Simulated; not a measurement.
Records of electronic-structure calculations. Some values are withheld and marked by numbers in brackets.

```
! title: YbP (Fm-3m): electron–phonon coupling and resistivity
! method: DFT PBEsol, scalar-relativistic, plane waves, PAW
! program: unnamed code
! settings of one run: cutoff 420 eV, 12×12×12 k-mesh, Methfessel-Paxton occupations, smearing width 0.2 eV, 16×16×16 scattering mesh, 4×4×4 q-mesh
! cost: 7 runs, 22 min in all on 4 threads of Arm Neoverse V1, shared host (the runs of this entry)
! notes: The program’s warnings: eigensolver not converged. In the run quoted no mode is imaginary at the wavevectors of the 4×4×4 mesh; wavevectors off that mesh are interpolated. Only scattering by harmonic phonons counts; impurities, grain boundaries and thermal expansion are left out. The 4f states of Yb are treated as bands, without U; where they hold local moments or sit near the Fermi level, these numbers describe another metal than the real one.
! run: PBEsol, q 4×4×4, k 12×12×12, scattering 16×16×16
! coupling constant λ: [1]
! log mean phonon energy ħω_log: 19.9 meV
! states at the Fermi level: 1.61 states/eV/spin/cell
! resistivity at 300 K: 9.55 μΩ cm
! Drude plasma energy: 4.25 eV
! resistivity times mean free path: 8.49 × 10⁻¹⁶ Ω m²
! Hall coefficient at 300 K: 21 × 10⁻¹¹ m³/C
! change between its two finest scattering meshes: λ 24 %, resistivity at 300 K 4 %
! time of that run: 15 min
CELL_PARAMETERS angstrom
0.00000 2.75801 2.75801
2.75801 0.00000 2.75801
2.75801 2.75801 0.00000
ATOMIC_POSITIONS crystal
Yb 0.50000 0.50000 0.50000
P 0.00000 0.00000 0.00000
```

Q: Give the missing entries.

[1] coupling constant λ (YbP (Fm-3m)): 0.150. On the last rung that gave a resistivity at the base settings (q 4×4×4, k 12×12×12, scattering 16×16×16), YbP (Fm-3m) has λ = 0.15 and a phonon-limited resistivity of 9.55 μΩ cm at 300 K.

[Logs are printed without paths, hosts, clocks, repeated set-up lines and the standing remarks that a program may print on its own settings, such as how far it seeks lower states.]

[Hosts, paths, dates, database ids (printed as entryN), source tags and the programs' standing remarks are cut or masked in the printed files.]
